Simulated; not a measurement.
In doubt: one-shot GW on d or f shells is unsure (in some of the runs), so the values of those runs are not to be relied on.

Consider FeAs2 (Lollingite).

It takes space group Pnnm (No. 58, orthorhombic). The conventional cell has a = 5.301 Å, b = 5.986 Å, c = 2.882 Å, α = 90.00°, β = 90.00°, γ = 90.00°. Nearest to Fe lie 6 As at 2.36 to 2.39 Å. Nearest to As lie 3 Fe at 2.36 to 2.39 Å and 1 As at 2.49 Å. Farther neighbours are not listed.

```
Fe As
1.0
     5.30120    0.00000    0.00000
     0.00000    5.98580    0.00000
     0.00000    0.00000    2.88220
Fe As
2 4
Cartesian
  0.0000 0.0000 0.0000
  2.6506 2.9929 1.4411
  0.9346 2.1693 0.0000
  4.3666 3.8165 0.0000
  3.5852 0.8236 1.4411
  1.7160 5.1622 1.4411
```

The cell and positions come from the Crystallography Open Database and are kept as given unless a step says otherwise.

Gaps computed with an electronic-structure code without a self-energy: r2SCAN 0.53 eV, r2SCAN+SOC 0.52 eV and HSE06 1.34 eV.

Question: What gap should G0W0 on r2SCAN give (4×4×6 mesh, 921 empty bands, screening to 270 eV, hard PAW files)?

About 0.57 eV: on its mesh the run moves the gap from 0.60 eV by −0.03 eV. A band edge moves to another state on the way. Among the scalar-relativistic levels given, r2SCAN is nearest (−0.04 eV). Bands and cutoff are finite, so the gap is not at the basis limit. The miss can reach some tenths of an eV and take either sign; the mesh is an error of its own. The 4×4×6 mesh is coarse for this cell (its supercell is 17 Å along the shortest edge). The RPA ε∞ on it, from the r2SCAN start, is 20.26, 20.90 and 24.04; such meshes misread the long-range screening, most where the gap is narrow. The runs have no spin polarisation. For a closed low-spin shell that is the natural state; where a d or f shell is open it is a constraint, and the gap is then not the crystal's own. With d states at the gap, one-shot GW leans hard on its start. The many-body steps are scalar-relativistic: spin-orbit coupling is not in them.

Measured cost of this study's runs, whether or not they are used above (FeAs2, 6 atoms), all on 1 × NVIDIA H100 80GB HBM3 (shared by up to 3 runs) with 4 threads of AMD EPYC 7R13 (Zen 3), shared host:

| run | level | k-mesh | cutoff | empty bands | screening cutoff | frequencies | wall time |
| --- | --- | --- | --- | --- | --- | --- | --- |
| SCF and bands | r2SCAN | 4×4×8 | 500 eV | – | – | – | 26 s |
| G0W0 | r2SCAN | 4×4×6 | 1060 eV | 921 | 270 eV | contour deformation | 7.3 min |
| SCF and bands | HSE06 | 4×4×6 | 420 eV | – | – | – | 39 s |
| SCF and bands | r2SCAN, spin-orbit | 4×4×8 | 500 eV | – | – | – | 11 s |

[Paths, hosts, dates, memory and timing lines, banners, echoed tables and standing remarks are left out of the program output.]

[Logs are printed without paths, hosts, clocks, repeated set-up lines and the standing remarks that a program may print on its own settings, such as how far it seeks lower states.]

[Runs of the session that timed out or met a known fault of the program may be left out.]

[Cells called generated may have been cut or substituted from an entry of the Crystallography Open Database or the Materials Project.]

[Hosts, paths, dates, database ids (printed as entryN), source tags and the programs' standing remarks are cut or masked in the printed files.]
